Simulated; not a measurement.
**What do other settings change for liquid acetonitrile at 293 K (186 atoms)?**

Density of this cell: 0.786 g/cm³. The cell holds 186 atoms: 62 C, 31 N and 93 H. Cell: a = 13.905 Å, b = 13.905 Å, c = 13.905 Å, α = 90.0°, β = 90.0°, γ = 90.0°. 31 acetonitrile placed at random, at 0.786 g/cm³; overlaps pushed apart, then 10 ps at 393 K with MMFF94 bonds, angles, torsions, charges and radii (Halgren, J. Comput. Chem. 17, 490 (1996)) in harmonic and 12-6 forms. Snapshot after 20 ps at 293 K and fixed volume. The starting density is a measured one.

Geometry: as built.

Reference run: Kohn-Sham DFT, PBE+D4, PAW (set soft_2), plane waves, cutoff 420 eV, Γ point, fixed occupations.

```
r.m.s. force component                           : 0.8493 eV/Å
pressure                                         : 0.1471 GPa
gap (highest filled to lowest empty level) : 5.839 eV
SCF cycles                                       : 11
time                                             : 12 s on 8 threads of Intel Xeon 6975P-C (Granite Rapids), shared host
```

**Question.** The same geometry is run again with each of these changes. How far do the results move, and how long does each run take?
- cutoff 300 eV
- dispersion off
- own harder PAW set (870 eV)
- cutoff 350 eV
- accuracy high
- k-mesh 2×2×2

Differences are against the plane-wave reference (Kohn-Sham DFT, PBE+D4, PAW (set soft_2), plane waves), whose r.m.s. force component is 0.849 eV/Å. Energies are set beside the reference only for runs with its functional, potentials and electron count. The program adds a Pulay correction for the finite basis to its stress, so pressure follows the cutoff otherwise than in a code without one. Times are for 8 threads of Intel Xeon 6975P-C (Granite Rapids), shared host. The reference's time includes ELF and grids, which some other runs skip.

```
                        run  Δ force, r.m.s. (meV/Å)  share of r.m.s. force (%)  Δ energy (meV/atom)  Δ pressure (GPa)  Δ gap (eV)  cycles     time  host memory (GiB)
                  reference                        -                          -                    -                 -           -      11     12 s                3.5
              cutoff 300 eV                     52.8                       6.22                  112             0.345     -0.0191      11    8.1 s                2.3
             dispersion off                     5.43                      0.639                    -             0.490           0      11     12 s                3.5
own harder PAW set (870 eV)                     5.41                      0.637                    -           -0.0291      0.0019      14     41 s                9.2
              cutoff 350 eV                     20.9                       2.46                 25.3            0.0978     -0.0049      11     11 s                2.8
              accuracy high                    0.023                     0.0027                    0                 0           0      13     14 s                3.7
               k-mesh 2×2×2                    0.093                     0.0109              -0.0096            3.0e-4     -0.0012      11  1.8 min                 12
```

Among the changes of functional, dispersion, potentials or spin set against this reference, dispersion off moves the forces most, by 5.4 meV/Å r.m.s. (0.64 %). Among numerical settings the force difference runs from 0.023 meV/Å (accuracy high) to 53 meV/Å (cutoff 300 eV). 

[Logs are printed without paths, hosts, clocks, repeated set-up lines and the standing remarks that a program may print on its own settings, such as how far it seeks lower states.]

[Hosts, paths, dates, database ids (printed as entryN), source tags and the programs' standing remarks are cut or masked in the printed files.]

[The MMFF94 radii named for the starting cell were scaled by 0.96; in molecules described by MMFF94, hydrogen bound to N, O or S took a small fixed 12-6 site in their place.]
